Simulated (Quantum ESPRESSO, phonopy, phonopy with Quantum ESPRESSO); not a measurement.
Entries from a set of simulations; values are calculated unless marked as measured.

```xyz
2
Lattice="0.000 2.580 2.580 2.580 0.000 2.580 2.580 2.580 0.000" Properties=species:S:1:pos:R:3 pbc="T T T" subject="KF (Fm-3m): a volume series of phonon spectra" method="DFT LDA, scalar-relativistic, plane waves, GBRV ultrasoft pseudopotentials" program="Quantum ESPRESSO 7.5, phonopy with Quantum ESPRESSO 4.10.0 / 7.5 and phonopy 4.10.0" settings_of_one_run="cutoff 45 Ry, 6×6×6 k-mesh, fixed occupations, 2×2×2 supercell, supercell k mesh 3×3×3, displacement 0.02 Å" notes="The printed pressures lie 0.33 GPa below −dE/dV of the same runs on average, in a series that spans 3.3 GPa: energy and stress disagree, as they do when the basis is incomplete, so the pressures are not converged." volume_expansion_coefficient_at_300_k="98.82 1e-6/K" isothermal_bulk_modulus_at_300_k="35.7 GPa" c_p_at_300_k="24.64 J/mol-atom/K" grueneisen_parameter_at_300_k="1.602" mean_mode_grueneisen_parameter_at_300_k="1.49"
K     0.000    0.000    0.000
F     2.580    2.580    2.580
```

Measured cost of this study's runs, whether or not they are used above (LDA, KF, cutoff 45 Ry), on shared hosts:

| program | run | atoms | k-mesh | supercell | hardware | runs | wall time |
| --- | --- | --- | --- | --- | --- | --- | --- |
| Quantum ESPRESSO's pw.x | SCF | 2 | 6×6×6 | – | 4 MPI ranks of Intel Xeon 6975P-C (Granite Rapids) | 1 | 2.3 s |
| Quantum ESPRESSO's pw.x | cell relaxation | 2 | 8×8×8 | – | 4 MPI ranks of Intel Xeon 6975P-C (Granite Rapids) | 1 | 13 s |
| Quantum ESPRESSO's pw.x | SCF | 2 | 8×8×8 | – | 4 MPI ranks of Intel Xeon 6975P-C (Granite Rapids) | 6 | 3.2 to 3.7 s each |
| Quantum ESPRESSO's ph.x | phonons by linear response | 2 | 8×8×8 | – | 4 MPI ranks of Intel Xeon 6975P-C (Granite Rapids) | 6 | 21 to 22 s each |
| Quantum ESPRESSO's pw.x | SCF | 16 in the unit cell | 3×3×3 | 2×2×2 | 2 MPI ranks of Intel Xeon 6975P-C (Granite Rapids) | 7 | 75 to 85 s each |

Each time is that of one step. Some steps read the files of earlier runs, which need not all be listed here.

[Logs are printed without paths, hosts, clocks, repeated set-up lines and the standing remarks that a program may print on its own settings, such as how far it seeks lower states.]

[Hosts, paths, dates, database ids (printed as entryN), source tags and the programs' standing remarks are cut or masked in the printed files.]

[A step with changed settings may run another functional than the one named; its input shows which.]
